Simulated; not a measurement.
**BP (F-43m): refractive index against wavelength**

The refractive index of BP (F-43m) below the direct gap (3.40 eV on the mesh) is read from one computed spectrum, n = √(Re ε).

Cell: a, b, c = 3.209, 3.209, 3.209 Å (primitive vectors), 2 atoms.

Method: PBE, independent particles, k-mesh 8×8×8 with interpolation inside its cells, Gaussian parameter 0.1 eV.

Launch of the response step: `dft run input.yaml --threads 4 --pin off --max-ram 8192MiB --backend cpu --events-out ev --progress --plain --runs-dir out`. The run took 5 s, on 4 threads of AMD EPYC (Zen 3), on a shared host.

```
wavelength (nm)  photon energy E (eV)       n
           1550                 0.800  3.1073
           1310                 0.946  3.1182
           1064                 1.165  3.1382
            850                 1.459  3.1729
            700                 1.771  3.2215
            633                 1.959  3.2573
            532                 2.331       ?
```

In the single-oscillator model n² − 1 = E₀E_d/(E₀² − E²), so 1/(n² − 1) = E₀/E_d − E²/(E₀E_d) is linear in E².

Working, on the rows shown:

| x = E² (eV²) | y = 1/(n² − 1) |
| --- | --- |
| 0.639837 | 0.115536 |
| 0.895757 | 0.114637 |
| 1.35784 | 0.113016 |
| 2.12762 | 0.110286 |
| 3.13716 | 0.106632 |
| 3.83641 | 0.104058 |

Means: x̄ = 1.9991, ȳ = 0.11069. Σ(x − x̄)(y − ȳ) = -0.02929, Σ(x − x̄)² = 8.164. Slope = -0.02929 / 8.164 = -0.003588; intercept = ȳ − slope · x̄ = 0.11787. Turned back into n, the line misses the rows shown by at most 0.00069.

What does the fit predict for the withheld row, and how well does it do?

At x = 5.4314 the line gives y = 0.09838, that is 3.3414. The run gave 3.3473, so the extrapolation is off by 0.0059, 2 % of the range in the table.

Refitted with all rows, the slope is -0.00365 and the intercept 0.11797. These give E₀ = √(intercept/−slope) = 5.69 eV and E_d = E₀/intercept = 48.2 eV; E₀ is 1.7 times the direct gap. The electronic limit at long wavelengths, without lattice vibrations, is n = √(1 + 1/intercept) = 3.078. Excitons are left out and so are local fields; PBE gaps are as a rule too small.

[Logs are printed without paths, hosts, clocks, repeated set-up lines and the standing remarks that a program may print on its own settings, such as how far it seeks lower states.]
